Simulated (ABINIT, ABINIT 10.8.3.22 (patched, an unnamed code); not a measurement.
## Quasiparticle gap of BeTe (F-43m) in ABINIT

Wanted: ground state, empty states, screening and self-energy for BeTe (F-43m).

Main program and level: ABINIT 10.8.3.22 (patched build); LDA and many-body steps on it, plane waves.

The database entry behind the starting cell differs from later determinations by our own check (an axis about 1.5 % short against later determinations), so it need not match the best structure at ambient conditions.

**1. The starting structure**

Symmetry: F-43m, No. 216, cubic system. The conventional cell has a = 5.540 Å, b = 5.540 Å, c = 5.540 Å, α = 90.00°, β = 90.00°, γ = 90.00°. Nearest to Be lie 4 Te at 2.40 Å. Nearest to Te lie 4 Be at 2.40 Å. Farther neighbours and most contacts between anions are not listed.

The cell and positions come from the Crystallography Open Database and are kept as given unless a step says otherwise. Spin-orbit coupling is left out unless a step names it.

**2. Ground state**

This step: ABINIT 10.8.3.22 (patched build); DFT, LDA, plane waves, norm-conserving pseudopotentials.

The ground-state density comes first.

File run.abi:

```
acell 3*1.0 Angstrom
rprim 
  0.000000000000 2.770000000000 2.770000000000
  2.770000000000 0.000000000000 2.770000000000
  2.770000000000 2.770000000000 -0.000000000000
ntypat 2
znucl 4 52
natom 2
typat 1 2
xred 
  0.000000000000 0.000000000000 0.000000000000
  0.250000000000 0.250000000000 0.250000000000
pp_dirpath "pseudos"
pseudos "Be.upf, Te.upf"
ecut 38
ngkpt 6 6 6
nshiftk 1
shiftk 0 0 0
kptopt 1
chksymbreak 0
nband 15
occopt 1
tolvrs 1e-10
nstep 60
prtwf 0
optforces 0
optstress 0
indata_prefix "in"
outdata_prefix "out"
tmpdata_prefix "tmp"
```

The run is started by

```
$ abinit run.abi > log
```

Numbers of over 12 decimals in the logs are rounded to 6 here.

The log of the run:

```text
.Version 10.8.3.22 of ABINIT. v10.8.2 released Aug 2026.

 Symmetries : space group F-4 3 m (#216); Bravais cF (face-center cubic)
================================================================================
 Values of the parameters that define the memory need of the present run
     intxc =       0    ionmov =       0      iscf =       7    lmnmax =       6
     lnmax =       6     mgfft =      45  mpssoang =       3    mqgrid =    3001
     natom =       2  nloc_mem =       1    nspden =       1   nspinor =       1
    nsppol =       1      nsym =      24    n1xccc =    2501    ntypat =       2
    occopt =       1   xclevel =       1
-    mband =          15        mffmem =           1         mkmem =          16
       mpw =        3224          nfft =       91125          nkpt =          16
================================================================================
  Rough estimation (10% accuracy) of disk space for files :
================================================================================

--------------------------------------------------------------------------------
------------- Echo of variables that govern the present computation ------------
--------------------------------------------------------------------------------
 -outvars: echo values of preprocessed input variables --------
            acell      1.8897261259E+00  1.8897261259E+00  1.8897261259E+00 Bohr

      chksymbreak           0
             ecut      3.80000000E+01 Hartree
-          fftalg         112

              ixc       -1012
              kpt      0.00000000E+00  0.00000000E+00  0.00000000E+00
                       1.66666667E-01  0.00000000E+00  0.00000000E+00
                       3.33333333E-01  0.00000000E+00  0.00000000E+00
                       5.00000000E-01  0.00000000E+00  0.00000000E+00
                       1.66666667E-01  1.66666667E-01  0.00000000E+00
                       3.33333333E-01  1.66666667E-01  0.00000000E+00
                       5.00000000E-01  1.66666667E-01  0.00000000E+00
                      -3.33333333E-01  1.66666667E-01  0.00000000E+00
                      -1.66666667E-01  1.66666667E-01  0.00000000E+00
   [... 5 further rows ...]
                      -3.33333333E-01  3.33333333E-01  1.66666667E-01
                      -3.33333333E-01  5.00000000E-01  1.66666667E-01
         kptrlatt        6    0    0      0    6    0      0    0    6
          kptrlen      4.44165564E+01
P           mkmem          16
            natom           2
            nband          15
            ngfft          45      45      45
             nkpt          16
            nstep          60
             nsym          24
           ntypat           2
              occ      2.000000  2.000000  2.000000  2.000000  2.000000  2.000000
                       2.000000  2.000000  2.000000  2.000000  0.000000  0.000000
[...]
optforces           0
        optstress           0
            prtwf           0
            rprim      0.0000000000E+00  2.7700000000E+00  2.7700000000E+00
[...]
spgroup         216

           tolvrs      1.00000000E-10

             xred      0.0000000000E+00  0.0000000000E+00  0.0000000000E+00
[...]
znucl        4.00000   52.00000

================================================================================

 chkinp: Checking input parameters for consistency.

================================================================================
== DATASET  1 ==================================================================
-   mpi_nproc: 1, omp_nthreads: -1 (-1 if OMP is not activated)

--- !DatasetInfo
iteration_state: {dtset: 1, }
dimensions: {natom: 2, nkpt: 16, mband: 15, nsppol: 1, nspinor: 1, nspden: 1, mpw: 3224, }
cutoff_energies: {ecut:  38.0, pawecutdg:  -1.0, }
electrons: {nelect:   2.00000000E+01, charge:   0.00000000E+00, occopt:   1.00000000E+00, tsmear:   1.00000000E-02, }

 Real(R)+Recip(G) space primitive vectors, cartesian coordinates (Bohr,Bohr^-1):
 R(1)=  0.0000000  5.2345414  5.2345414  G(1)= -0.0955194  0.0955194  0.0955194
 R(2)=  5.2345414  0.0000000  5.2345414  G(2)=  0.0955194 -0.0955194  0.0955194
 R(3)=  5.2345414  5.2345414  0.0000000  G(3)=  0.0955194  0.0955194 -0.0955194
 Unit cell volume ucvol=  2.8685730E+02 bohr^3
 Angles (23,13,12)=  6.00000000E+01  6.00000000E+01  6.00000000E+01 degrees

 getcut: wavevector=  0.0000  0.0000  0.0000  ngfft=  45  45  45
         ecut(hartree)=     38.000   => boxcut(ratio)=   2.14191

--- Pseudopotential description ------------------------------------------------
- Be Generated using ONCVPSP code by D. R. Hamann
-  4.00000   4.00000  180309                  znucl, zion, pspdat
12 -1012 1 -1 1358                            pspcod,pspxc,lmax,lloc,mmax
     nproj     2     2     0
  pspatm : epsatm=    2.74190561
         --- l  ekb(1:nproj) -->
[...]
pspatm: atomic psp has been read  and splines computed

- Te Generated using ONCVPSP code by D. R. Hamann
- 52.00000  16.00000  180309                  znucl, zion, pspdat
12 -1012 2 -1 1278                            pspcod,pspxc,lmax,lloc,mmax
     nproj     2     2     2
  pspatm : epsatm=   36.15519577
         --- l  ekb(1:nproj) -->
[...]
2   -5.964186   -1.845108
 pspatm: atomic psp has been read  and splines computed

   7.77942028E+02                                ecore*ucvol(ha*bohr**3)
--------------------------------------------------------------------------------

_setup2: Arith. and geom. avg. npw (full set) are    3210.606    3210.593

================================================================================

--- !BeginCycle
iteration_state: {dtset: 1, }
solver: {iscf: 7, nstep: 60, nline: 4, wfoptalg: 0, }
tolerances: {tolvrs: 1.00E-10, }

     iter   Etot(hartree)      deltaE(h)  residm     vres2
 ETOT  1  -118.44554838843    -1.184E+02 1.467E-01 4.483E+01
 ETOT  2  -118.48798351545    -4.244E-02 5.234E-02 1.461E+00
 ETOT  3  -118.48812336356    -1.398E-04 2.893E-03 1.229E-01
 ETOT  4  -118.48813217032    -8.807E-06 8.352E-04 2.726E-03
 ETOT  5  -118.48813226425    -9.393E-08 4.693E-05 5.802E-05
 ETOT  6  -118.48813226650    -2.245E-09 8.587E-05 1.434E-06
 ETOT  7  -118.48813226662    -1.284E-10 1.254E-05 9.383E-08
 ETOT  8  -118.48813226664    -1.749E-11 2.353E-05 2.895E-09
 ETOT  9  -118.48813226664     3.652E-12 3.257E-06 1.396E-11

 At SCF step    9       vres2   =  1.40E-11 < tolvrs=  1.00E-10 =>converged.

--- !ResultsGS
iteration_state: {dtset: 1, }
comment   : Summary of ground state results
lattice_vectors:
- [  0.0000000,   5.2345414,   5.2345414, ]
- [  5.2345414,   0.0000000,   5.2345414, ]
- [  5.2345414,   5.2345414,  -0.0000000, ]
lattice_lengths: [   7.40276,    7.40276,    7.40276, ]
lattice_angles: [ 60.000,  60.000,  60.000, ] # degrees, (23, 13, 12)
lattice_volume:   2.8685730E+02
convergence: {deltae:  3.652E-12, res2:  1.396E-11, residm:  3.257E-06, diffor:  0.000E+00, }
etotal    :  -1.18488132E+02
entropy   :   0.00000000E+00
fermie    :   1.64525466E-01
cartesian_stress_tensor: null
pressure_GPa: null
xred      :
- [  0.0000E+00,   0.0000E+00,   0.0000E+00, Be]
- [  2.5000E-01,   2.5000E-01,   2.5000E-01, Te]
cartesian_forces: null
force_length_stats: {min: null, max: null, mean: null, }

 Integrated electronic density in atomic spheres:
 ------------------------------------------------
 Atom  Sphere_radius  Integrated_density
    1        2.00000          3.06886850
    2        2.00000         12.03279433
================================================================================

 ----iterations are completed or convergence reached----

 Mean square residual over all n,k,spin=   23.896E-09; max=  32.568E-07
 reduced coordinates (array xred) for    2 atoms
       0.000000000000      0.000000000000      0.000000000000
       0.250000000000      0.250000000000      0.250000000000
 rms dE/dt=  0.0000E+00; max dE/dt=  0.0000E+00; dE/dt below (all hartree)
    1       0.000000000000      0.000000000000      0.000000000000
    2       0.000000000000      0.000000000000      0.000000000000

 cartesian coordinates (angstrom) at end:
    1      0.000000     0.000000     0.000000
    2      1.385000     1.385000     1.385000
 length scales=  1.889726125908  1.889726125908  1.889726125908 bohr
              =  1.000000000000  1.000000000000  1.000000000000 angstroms
 prteigrs : about to open file out_EIG
 Fermi (or HOMO) energy (hartree) =   0.16453   Average Vxc (hartree)=  -0.37225
 Eigenvalues (hartree) for nkpt=  16  k points:
 kpt#   1, nband= 15, wtk=  0.00463, kpt=  0.0000  0.0000  0.0000 (reduced coord)
  -3.46237   -1.16841   -1.16841   -1.16841   -1.16781   -1.16781   -0.30130    0.16453
   0.16453    0.16453    0.29684    0.29684    0.29684    0.31389    0.47521
 prteigrs : prtvol=0 or 1, do not print more k-points.

--- !EnergyTerms
iteration_state     : {dtset: 1, }
comment             : Components of total free energy in Hartree
kinetic             :  6.53410275475861E+01
hartree             :  2.94486241613877E+01
xc                  : -2.65996765728328E+01
Ewald energy        : -6.44626813141944E+01
psp_core            :  2.71194782355423E+00
local_psp           : -8.78257416496728E+01
non_local_psp       : -3.71016322624657E+01
total_energy        : -1.18488132266638E+02
total_energy_eV     : -3.22422633267236E+03
band_energy         : -1.87845725984796E+01

== END DATASET(S) ==============================================================
================================================================================

 -outvars: echo values of variables after computation  --------
           etotal     -1.1848813227E+02
            nband          15
             nkpt          16
          spgroup         216
 [... the other variables as echoed above ...]

 Calculation completed.
```

It took 20 s on 1 MPI rank of Arm Neoverse V2, shared host; peak memory 0.08 GiB.

This step gave:

| Quantity | Value |
| --- | --- |
| total energy | -3224.2263 eV |
| gap | 1.775 eV |
| k of the valence top | 0, 0, 0 |
| k of the conduction bottom | 0.5, 0.5, 0 |
| least direct gap | 3.600 eV |

The gap is indirect, with the least direct gap 1.83 eV higher.

[end of part 1 of 3]

[Paths, hosts, dates, memory and timing lines, banners, echoed tables and standing remarks are left out of the program output.]

[Logs are printed without paths, hosts, clocks, repeated set-up lines and the standing remarks that a program may print on its own settings, such as how far it seeks lower states.]

[Runs of the session that timed out or met a known fault of the program may be left out.]

[Hosts, paths, dates, database ids (printed as entryN), source tags and the programs' standing remarks are cut or masked in the printed files.]

[G0W0 gaps are taken among the corrected bands and points alone; a level outside them can change the order at an edge.]

[Where the unnamed code stands beside ABINIT at settings called matched, ABINIT's density can come from a denser mesh and the files from another edition; pairs whose starting gaps differed by over 0.03 eV were left out, so agreement reads better than it is.]
